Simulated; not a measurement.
# Tuning the hybrid under G0W0: Cs2AgBiF6 (Fm-3m)

Wanted: the sensitivity of G0W0 for Cs2AgBiF6 (Fm-3m) to the exact-exchange fraction.

Program: an electronic-structure code. Level of theory: G0W0 on a series of starts, plane waves, PAW. Results are calculated unless marked as measured.

In doubt: one-shot GW on d or f shells is unsure, so the values of those runs are not to be relied on.

## Step 1: Set-up

The structure is cubic, space group Fm-3m (No. 225). Conventional cell: a = 9.348 Å, b = 9.348 Å, c = 9.348 Å, α = 90.00°, β = 90.00°, γ = 90.00°. Nearest to Cs lie 12 F at 3.31 Å. Nearest to Ag lie 6 F at 2.42 Å. Nearest to Bi lie 6 F at 2.26 Å. Nearest to F lie 1 Bi at 2.26 Å and 1 Ag at 2.42 Å and 4 Cs at 3.31 Å. Farther neighbours and most contacts between anions are not listed.

The cell and positions are those that the Materials Project relaxed with its own functionals (PBE, PBE+U or r2SCAN), kept fixed. Spin-orbit coupling is left out unless a step names it.

## Step 2: Start PBE

G0W0 replaces the xc potential by the self-energy, built once from these orbitals. Only a window of levels is corrected, while the sums run over the empty bands that the input names. This step takes PAW set soft_1 files.

This step: G0W0 on PBE, plane waves, PAW; PAW set soft_1.

File input.yaml:

```yaml
crystal:
  lattice:
    - [0.0, 4.6740694725, 4.6740694725]
    - [4.6740694725, 0.0, 4.6740694725]
    - [4.6740694725, 4.6740694725, 0.0]
  atoms:
    - { symbol: Cs, position: [0.75, 0.75, 0.75] }
    - { symbol: Cs, position: [0.25, 0.25, 0.25] }
    - { symbol: Ag, position: [0.5, 0.5, 0.5] }
    - { symbol: Bi, position: [0.0, 0.0, 0.0] }
    - { symbol: F, position: [0.75872864, 0.24127136, 0.24127136] }
    - { symbol: F, position: [0.24127136, 0.24127136, 0.75872864] }
    - { symbol: F, position: [0.24127136, 0.75872864, 0.75872864] }
    - { symbol: F, position: [0.24127136, 0.75872864, 0.24127136] }
    - { symbol: F, position: [0.75872864, 0.24127136, 0.75872864] }
    - { symbol: F, position: [0.75872864, 0.75872864, 0.24127136] }
kpoints:
  mp_grid: { grid: [2, 2, 2] }
hamiltonian:
  xc: pbe
  pseudopotentials: { kind: paw, paw: { folder: soft_1 } }
scf:
  occupations: { method: fixed }
gw:
  n_empty_bands: 851
  ecut_chi: 150.0
  qp_bands: [v3, c3]
  qp_kpoints: band_edges
  screening: { model: contour_deformation }
```

On the command line:

```bash
dft run input.yaml --threads 2 --pin off --max-ram 92160MiB --backend cuda --events-out ev --progress --plain --runs-dir out --devices 1 --max-vram 13GiB
```

Numbers of over 12 decimals in the logs are rounded to 6 here.

Log:

```text
GPUs: using 1 of 1 available (devices: 1).
Engine: dft, x86_64-unknown-linux-gnu
Pseudopotentials: kind: paw
Pseudopotential: Cs, paw, valence charge 9, recommended cutoff 420 eV (normal), soft_1/Cs.paw
Pseudopotential: Ag, paw, valence charge 19, recommended cutoff 420 eV (normal), soft_1/Ag.paw
Pseudopotential: Bi, paw, valence charge 15, recommended cutoff 420 eV (normal), soft_1/Bi.paw
Pseudopotential: F, paw, valence charge 7, recommended cutoff 420 eV (normal), soft_1/F.paw
Functional definition: PBE
  parameter kappa = 0.804
  parameter beta = 0.066725
  exchange = pbe_x(kappa = kappa, mu = beta*pi^2/3)
  correlation = pbe_c(beta = beta)
device memory: the entry about to start is reckoned to put 2.7 GiB on a device that reports 40.6 GiB free (of which the cap on the GPU budget leaves the run 13.0 GiB)
GPU FFT provider: cuFFT
GPU libraries: cuBLAS 13.8.2, cuFFT 12.4.0, cuSOLVER 12.3.4
Crystal: 10 atoms, lattice volume = 204.228 Å³
Basis set: ecut = 420 eV, 4015 PW (Γ)
Bands: 57, of which v1, the nominal top of the filled ones, is band 47 counted from 1 (46 counted from 0)
Symmetry: 48 space group operations
Space group: Fm-3m (ITA 225), of the structure as read, at distance tolerance 5.9e-5 Å
k-points: 3 of 8
Non-local potential: Cs, projectors of the file, l = 0: 3, l = 1: 2, l = 2: 2, l = 3: 2
Non-local potential: Ag, projectors of the file, l = 0: 3, l = 1: 2, l = 2: 2, l = 3: 1
Non-local potential: Bi, projectors of the file, l = 0: 2, l = 1: 2, l = 2: 2, l = 3: 1
Non-local potential: F, projectors of the file, l = 0: 2, l = 1: 2, l = 2: 1
PAW form: soft (Blöchl's): semilocal exchange-correlation on the pseudo side does not see the compensation charge
PAW one-centre angular grid: Cs, 194 points (default); XC on 64 Gauss nodes
PAW one-centre angular grid: Ag, 590 points (default); XC on 64 Gauss nodes
PAW one-centre angular grid: Bi, 590 points (default); XC on 64 Gauss nodes
PAW one-centre angular grid: F, 110 points (default); XC on 64 Gauss nodes
Initial density: superposition of atomic densities (chi_scale 0.1, normalization cell, long waves kept (reshape's long-wave potential 0.01 eV rms))
Initial wavefunctions: pseudopotential atomic-orbital guess
GPU buffer pool allocated for 91125 grid points (all kernels)
GPU transforms: local potential and band sums: pruned to the plane-wave sphere, on 45×45×45
Functional: x = pbe(κ = 0.804, μ = 0.219515), c = pbe(β = 0.066725)
SCF iter   1: F=—  HF=-36200.805166 eV  |F-HF|=—  |Δ(HF+E_count)|=         —  Δρ=1.58e-1  dr2=4.63e1  ethr=3.10e-3  ⟨swp⟩=5.0  Hψ=563  notcnv=0  defer=15
preconditioner: auto → Resta (q_TF=auto, 2.397 Å⁻¹)  ε∞=4.2  [insulator: Δε(μ)=1.099 eV  Ē_g=12.241 eV  n_scr=58 (ndim 8)  ℏωp=22.0 eV  f_vac=0.019  ε∞_Penn≈4.2]
SCF iter   2: F=—  HF=-36189.421292 eV  |F-HF|=—  |Δ(HF+E_count)|=    1.14e1  Δρ=6.08e-2  dr2=5.07e0  ethr=3.10e-3  ⟨swp⟩=4.0  Hψ=437  notcnv=0  defer=19
SCF iter   3: F=—  HF=-36188.366227 eV  |F-HF|=—  |Δ(HF+E_count)|=    1.06e0  Δρ=1.75e-2  dr2=1.11e0  ethr=3.10e-3  ⟨swp⟩=2.0  Hψ=324  notcnv=0  defer=19
SCF iter   4: F=—  HF=-36188.065100 eV  |F-HF|=—  |Δ(HF+E_count)|=   3.01e-1  Δρ=4.90e-3  dr2=1.03e-1  ethr=1.19e-3  ⟨swp⟩=2.3  Hψ=280  notcnv=0  defer=23
SCF iter   5: F=—  HF=-36188.044786 eV  |F-HF|=—  |Δ(HF+E_count)|=   2.03e-2  Δρ=2.12e-3  dr2=1.13e-2  ethr=1.10e-4  ⟨swp⟩=2.7  Hψ=281  notcnv=0  defer=22
SCF iter   6: F=—  HF=-36188.047034 eV  |F-HF|=—  |Δ(HF+E_count)|=   2.25e-3  Δρ=9.83e-4  dr2=1.45e-3  ethr=1.20e-5  ⟨swp⟩=3.0  Hψ=336  notcnv=0  defer=22
SCF iter   7: F=—  HF=-36188.046873 eV  |F-HF|=—  |Δ(HF+E_count)|=   1.60e-4  Δρ=1.39e-4  dr2=3.73e-5  ethr=1.54e-6  ⟨swp⟩=2.0  Hψ=304  notcnv=0  defer=22
SCF iter   8: F=—  HF=-36188.046889 eV  |F-HF|=—  |Δ(HF+E_count)|=   1.54e-5  Δρ=3.50e-5  dr2=3.18e-6  ethr=3.97e-8  ⟨swp⟩=2.0  Hψ=305  notcnv=0  defer=18
SCF iter   9: F=—  HF=-36188.046889 eV  |F-HF|=—  |Δ(HF+E_count)|=   3.32e-7  Δρ=7.24e-6  dr2=1.54e-7  ethr=3.39e-9  ⟨swp⟩=2.0  Hψ=296  notcnv=0  defer=18
SCF iter  10: F=-36188.046889 eV  HF=-36188.046889 eV  |F-HF|=1.37e-8  |Δ(HF+E_count)|=   1.41e-7  Δρ=2.00e-6  dr2=1.12e-8  ethr=1.06e-10  ⟨swp⟩=11.3  Hψ=711  notcnv=0
SCF 1 converged in 10 iterations: F = -36188.046889 eV  dr2 = 1.12e-8
[...]
device memory: the entry about to start is reckoned to put 3.4 GiB on a device that reports 40.5 GiB free (of which the cap on the GPU budget leaves the run 13.0 GiB)
NSCF: frozen V_eff on 3 k-points
[...]
device memory: the entry about to start is reckoned to put 4.9 GiB on a device that reports 40.6 GiB free (of which the cap on the GPU budget leaves the run 13.0 GiB)
NSCF: frozen V_eff on 3 k-points
G₀W₀ screening: q 1/3
[... further progress lines ...]
device memory: the entry about to start is reckoned to put 1.2 GiB on a device that reports 39.1 GiB free (of which the cap on the GPU budget leaves the run 13.0 GiB)
NSCF: frozen V_eff on 1 k-points
device memory: the entry about to start is reckoned to put 1.2 GiB on a device that reports 39.1 GiB free (of which the cap on the GPU budget leaves the run 13.0 GiB)
NSCF: frozen V_eff on 1 k-points
SCF converged after 10 iterations
Free energy (F): -36188.046889 eV
Harris-Foulkes:  -36188.046889 eV  (|F-HF|=1.37e-8)
Internal energy: -36188.046889 eV  (E = F + TS)
E sigma→0 (E₀):  -36188.046889 eV
Fermi energy:    6.050298 eV
--- Per-component energies (eV) ---
  E_band       = -769.078642
  E_kinetic    = 2195.459029
  E_local      = -9609.264019  (includes V_loc(G=0)·N_el)
  E_nonlocal   = 1013.156642
  E_hartree    = 4038.892679
  E_xc         = -1135.264903
  E_vxc        = -1203.712087  (∫ρ·V_xc dr)
  E_paw        = -25966.996222  (= ΣΔE_a)
  E_vpaw       = -1242.511967  (= ΣTr[D̂ρ^β])
  E_aug_tail   = 0.004666  (compensation charges beyond the density's cutoff)
  E_ewald      = -6724.034761
  E_smearing   = -0.000000  (= −TS)
  E_closure    = -0.000000  (closes the sum)
  Σ components = -36188.046889   (vs F -36188.046889, Δ=0.00e0)
--- Band table (eV) ---
  k-point 0: bands = [... 43 lower, 4.6044, 4.6044, 5.4587, 5.4587, 9.5001, 9.5001, 9.5001, 9.8407, ... 6 higher]
  k-point 1: bands = [... 43 lower, 4.6263, 4.6263, 5.1625, 5.1625, 8.7402, 10.4038, 10.4038, 11.7990, ... 6 higher]
  k-point 2: bands = [... 43 lower, 4.6706, 4.6706, 5.4617, 6.0503, 9.8981, 10.1601, 10.3532, 10.3532, ... 6 higher]
--- G₀W₀: contour deformation, 7 samples at zero and on the imaginary axis and 1 off it, 8 q-points, 851 empty bands' worth ---
  eigenvalues of the whole cell's RPA ε∞ on this k-mesh (on a slab, of 1 + 4πα/V) = 2.8907, 2.8907, 2.8907; static W/v taken at q = 0 is 0.345933
  bands read: the sum over 898 bands ends inside a degenerate multiplet in 2 slots, whose members it reads at an even weight; the widest, k=0: bands 898 to 900 (counted from 1) at 1/3 each
  gw.qp_kpoints: band_edges: 3 of 3 stored k-points solved, in 1 pass; an edge of the gap read off the rows below is read off those points alone
    ik  band        ε_KS         Σx   Σc(E_QP)       V_xc       Z   E_QP_lin       E_QP  E_QP is
     0    45      4.6044   -34.8079     5.2067   -27.9742  0.7444     2.8940     2.9774  root
     0    46      5.4587   -35.9276     5.2019   -29.2365  0.7495     3.9100     3.9695  root
     0    47      5.4587   -35.9276     5.2019   -29.2365  0.7495     3.9100     3.9695  root
     0    48      9.5001    -9.0250    -3.3698   -13.2837  0.8272    10.3994    10.3891  root
     0    49      9.5001    -9.0250    -3.3698   -13.2837  0.8272    10.3994    10.3891  root
     0    50      9.5001    -9.0250    -3.3698   -13.2837  0.8272    10.3994    10.3891  root
     1    45      4.6263   -34.8563     5.2177   -28.0189  0.7445     2.9246     3.0066  root
     1    46      5.1625   -35.1831     5.1337   -28.5298  0.7453     3.5699     3.6430  root
     1    47      5.1625   -35.1831     5.1337   -28.5298  0.7453     3.5699     3.6430  root
     1    48      8.7402    -9.0077    -3.6904   -13.5543  0.8263     9.6056     9.5965  root
     1    49     10.4038   -12.2388    -3.1871   -16.5112  0.8076    11.5093    11.4891  root
     1    50     10.4038   -12.2388    -3.1871   -16.5112  0.8076    11.5093    11.4891  root
     2    45      4.6706   -35.0375     5.2557   -28.1699  0.7448     2.9796     3.0587  root
     2    46      5.4617   -35.9620     5.2079   -29.2642  0.7494     3.9121     3.9719  root
     2    47      6.0503   -34.2243     4.4577   -28.4960  0.7625     4.7477     4.7797  root
     2    48      9.8981   -10.8781    -3.1399   -15.0062  0.8176    10.8999    10.8863  root
     2    49     10.1601    -9.4291    -3.9708   -14.3822  0.8058    11.1603    11.1423  root
     2    50     10.3532   -11.7310    -3.4018   -16.2207  0.8082    11.4613    11.4410  root
```

Elapsed: 18 s, on 1 × NVIDIA H100 80GB HBM3 (shared by 6 runs) with 2 threads of AMD EPYC 7R13 (Zen 3), shared host; peak memory 1.7 GiB; 17 s of CPU time.

In the SCF lines HF is the Harris–Foulkes energy and dr2 the Hartree energy of the density residual, in eV; the loop may stop once dr2 is under the threshold and the program's other checks hold. Hψ counts applications of the Hamiltonian.

This step gave:

```yaml
bands_summed: 898
rpa_eps_infinity_on_this_mesh_eigenvalues: 2.891, 2.891, 2.891
plane_waves_in_the_screening_matrix: 869
q_points_in_the_mesh: 8
g0w0_gap_on_the_mesh: 4.817 eV
k_of_the_valence_top: 0, -0.5, -0.5
k_of_the_conduction_bottom: 0, 0, -0.5
starting_gap_on_the_mesh: 2.690 eV
z_at_the_valence_top: 0.7625
z_at_the_conduction_bottom: 0.8263
least_direct_g0w0_gap_on_the_computed_points: 5.953 eV
```

The gap on the mesh goes from 2.69 eV to 4.82 eV, a correction of +2.13 eV. Between the two edge states, bare exchange in place of the xc potential would open the gap by 10.27 eV, and correlation takes back 8.15 eV.

## Step 3: Start PBE with 10 % screened exact exchange

The share of exact exchange in the start is moved, to follow start and result together. These starts are built on PBE, whatever the semilocal base run was.

This step: G0W0 on PBE with a share 0.1 of screened exact exchange (omega 0.2078 1/A), plane waves, PAW; PAW set soft_1.

input.yaml, as its differences from that of step 2:

```diff
@@ -19,3 +19,6 @@
 hamiltonian:
-  xc: pbe
+  xc:
+    exchange: pbe
+    correlation: pbe
+    exx: { coeff: 0.1, omega: 0.2078 }
   pseudopotentials: { kind: paw, paw: { folder: soft_1 } }
```

Log:

```text
GPUs: using 1 of 1 available (devices: 1).
[...]
davidson cushion auto → on  (no smearing: the cushion is to keep the highest requested band from converging to the state above it; pin scf.eigensolver.cushion to override)
[...]
GPU FFT provider: cuFFT
GPU libraries: cuBLAS 13.8.2, cuFFT 12.4.0, cuSOLVER 12.3.4
Crystal: 10 atoms, lattice volume = 204.228 Å³
Basis set: ecut = 420 eV, 4015 PW (Γ)
Bands: 57, of which v1, the nominal top of the filled ones, is band 47 counted from 1 (46 counted from 0)
Symmetry: 48 space group operations
[...]
k-points: 3 of 8
[...]
GPU buffer pool allocated for 91125 grid points (all kernels)
[...]
SCF iter   1: F=—  HF=-36200.651101 eV  |F-HF|=—  |Δ(HF+E_count)|=         —  Δρ=1.58e-1  dr2=4.61e1  ethr=1.00e-1  ⟨swp⟩=7.3  Hψ=592  notcnv=0
[...]
0    45      4.0688   -34.8907     4.7952   -28.7121  0.7698     2.6433     2.6854  root
     0    46      4.9384   -35.9986     4.8480   -29.9205  0.7731     3.6791     3.7082  root
     0    47      4.9384   -35.9986     4.8480   -29.9205  0.7731     3.6791     3.7082  root
     0    48      9.6494    -8.8452    -3.2698   -13.0040  0.8432    10.5463    10.5384  root
     0    49      9.6494    -8.8452    -3.2698   -13.0040  0.8432    10.5463    10.5384  root
     0    50      9.6494    -8.8452    -3.2698   -13.0040  0.8432    10.5463    10.5384  root
     1    45      4.0907   -34.9415     4.8080   -28.7582  0.7698     2.6740     2.7154  root
     1    46      4.6397   -35.3425     4.7717   -29.2930  0.7704     3.3265     3.3620  root
[...]
2    47      5.6174   -34.0172     4.1133   -28.8783  0.7845     4.5766     4.5918  root
     2    48     10.0469   -10.5539    -3.0645   -14.6080  0.8351    11.0469    11.0366  root
     2    49     10.4435    -8.9930    -3.8307   -13.7505  0.8260    11.3817    11.3704  root
     2    50     10.5199   -11.4833    -3.2941   -15.8656  0.8269    11.6229    11.6081  root
[key lines of the parts left out:]
Free energy (F): -36194.106073 eV
Fermi energy:    5.617379 eV
```

The job ended after 50 s (1 × NVIDIA H100 80GB HBM3 (shared by 6 runs) with 2 threads; peak memory 1.8 GiB; 60 s of CPU time).

This step gave:

```
bands summed                                 : 898
RPA ε∞ on this mesh (eigenvalues)            : 2.644, 2.644, 2.644
plane waves in the screening matrix          : 869
q-points in the mesh                         : 8
G0W0 gap on the mesh                         : 5.192 eV
k of the valence top                         : 0, -0.5, -0.5
k of the conduction bottom                   : 0, 0, -0.5
starting gap on the mesh                     : 3.328 eV
Z at the valence top                         : 0.7845
Z at the conduction bottom                   : 0.8428
least direct G0W0 gap on the computed points : 6.422 eV
```

Against the run with 2×2×2 mesh, 851 empty bands, screening to 150 eV, PAW set soft_1 files on PBE, the gap moves by +0.38 eV, while the start moved by +0.64 eV.

## Step 4: Start PBE with 15 % screened exact exchange

This step: G0W0 on PBE with a share 0.15 of screened exact exchange (omega 0.2078 1/A), plane waves, PAW; PAW set soft_1.

input.yaml, as its differences from that of step 3:

```diff
@@ -22,3 +22,3 @@
     correlation: pbe
-    exx: { coeff: 0.1, omega: 0.2078 }
+    exx: { coeff: 0.15, omega: 0.2078 }
   pseudopotentials: { kind: paw, paw: { folder: soft_1 } }
```

Log:

```text
GPUs: using 1 of 1 available (devices: 1).
[...]
GPU FFT provider: cuFFT
GPU libraries: cuBLAS 13.8.2, cuFFT 12.4.0, cuSOLVER 12.3.4
Crystal: 10 atoms, lattice volume = 204.228 Å³
Basis set: ecut = 420 eV, 4015 PW (Γ)
Bands: 57, of which v1, the nominal top of the filled ones, is band 47 counted from 1 (46 counted from 0)
Symmetry: 48 space group operations
[...]
k-points: 3 of 8
[...]
1    45      3.8182   -34.9830     4.6266   -29.1303  0.7809     2.5641     2.5921  root
     1    46      4.3721   -35.4162     4.6108   -29.6766  0.7813     3.2199     3.2433  root
[...]
2    47      5.3967   -33.9028     3.9549   -29.0596  0.7942     4.4986     4.5084  root
     2    48     10.1231   -10.3986    -3.0276   -14.4091  0.8428    11.1149    11.1059  root
     2    49     10.5840    -8.7887    -3.7630   -13.4431  0.8348    11.4845    11.4754  root
     2    50     10.6053   -11.3631    -3.2435   -15.6865  0.8351    11.6978    11.6852  root
[key lines of the parts left out:]
Free energy (F): -36197.176774 eV
Fermi energy:    5.396682 eV
```

Wall time 58 s (1 × NVIDIA H100 80GB HBM3 (shared by 6 runs) with 2 threads); peak memory 1.9 GiB; 67 s of CPU time.

This step gave:

| Item | Value |
| --- | --- |
| bands summed | 898 |
| RPA ε∞ on this mesh (eigenvalues) | 2.545, 2.545, 2.545 |
| plane waves in the screening matrix | 869 |
| G0W0 gap on the mesh | 5.364 eV |
| k of the valence top | 0, -0.5, -0.5 |
| k of the conduction bottom | 0, 0, -0.5 |
| starting gap on the mesh | 3.653 eV |
| least direct G0W0 gap on the computed points | 6.598 eV |

Against the run with 2×2×2 mesh, 851 empty bands, screening to 150 eV, PAW set soft_1 files on PBE with 10 % screened exact exchange, the gap moves by +0.17 eV, while the start moved by +0.32 eV.

## Step 5: Start PBE with 30 % screened exact exchange

This step: G0W0 on PBE with a share 0.3 of screened exact exchange (omega 0.2078 1/A), plane waves, PAW; PAW set soft_1.

input.yaml, as its differences from that of step 4:

```diff
@@ -22,3 +22,3 @@
     correlation: pbe
-    exx: { coeff: 0.15, omega: 0.2078 }
+    exx: { coeff: 0.3, omega: 0.2078 }
   pseudopotentials: { kind: paw, paw: { folder: soft_1 } }
```

Log:

```text
GPUs: using 1 of 1 available (devices: 1).
[...]
GPU FFT provider: cuFFT
GPU libraries: cuBLAS 13.8.2, cuFFT 12.4.0, cuSOLVER 12.3.4
Crystal: 10 atoms, lattice volume = 204.228 Å³
Basis set: ecut = 420 eV, 4015 PW (Γ)
Bands: 57, of which v1, the nominal top of the filled ones, is band 47 counted from 1 (46 counted from 0)
Symmetry: 48 space group operations
[...]
k-points: 3 of 8
[...]
1    45      3.1531   -27.9824     2.8713   -24.5902  0.8181     2.6300     2.6322  root
     1    46      3.5461   -35.6177     4.1902   -30.8351  0.8092     2.9495     2.9537  root
[...]
2    47      4.7203   -33.5199     3.5241   -29.5623  0.8192     4.2851     4.2867  root
     2    48     10.3571    -9.9562    -2.9209   -13.8134  0.8625    11.2992    11.2934  root
     2    49     10.8687   -11.0157    -3.1034   -15.1442  0.8558    11.9017    11.8938  root
     2    50     10.8687   -11.0157    -3.1034   -15.1442  0.8558    11.9017    11.8938  root
[key lines of the parts left out:]
Free energy (F): -36206.544073 eV
Fermi energy:    4.720280 eV
```

It took 64 s on 1 × NVIDIA H100 80GB HBM3 (shared by 6 runs) with 2 threads; peak memory 1.8 GiB; 75 s of CPU time.

Numbers from this step:

| Item | Value |
| --- | --- |
| bands summed | 898 |
| RPA ε∞ on this mesh (eigenvalues) | 2.311, 2.311, 2.311 |
| plane waves in the screening matrix | 869 |
| G0W0 gap on the mesh | 5.833 eV |
| k of the valence top | 0, -0.5, -0.5 |
| k of the conduction bottom | 0, 0, -0.5 |
| starting gap on the mesh | 4.644 eV |
| least direct G0W0 gap on the computed points | 7.007 eV |

Against the run with 2×2×2 mesh, 851 empty bands, screening to 150 eV, PAW set soft_1 files on PBE with 15 % screened exact exchange, the gap moves by +0.47 eV, while the start moved by +0.99 eV.

(Part 1 of 2 ends here.)

[Paths, hosts, dates, memory and timing lines, banners, echoed tables and standing remarks are left out of the program output.]

[Logs are printed without paths, hosts, clocks, repeated set-up lines and the standing remarks that a program may print on its own settings, such as how far it seeks lower states.]

[Runs of the session that timed out or met a known fault of the program may be left out.]

[Cells called generated may have been cut or substituted from an entry of the Crystallography Open Database or the Materials Project.]

[Hosts, paths, dates, database ids (printed as entryN), source tags and the programs' standing remarks are cut or masked in the printed files.]
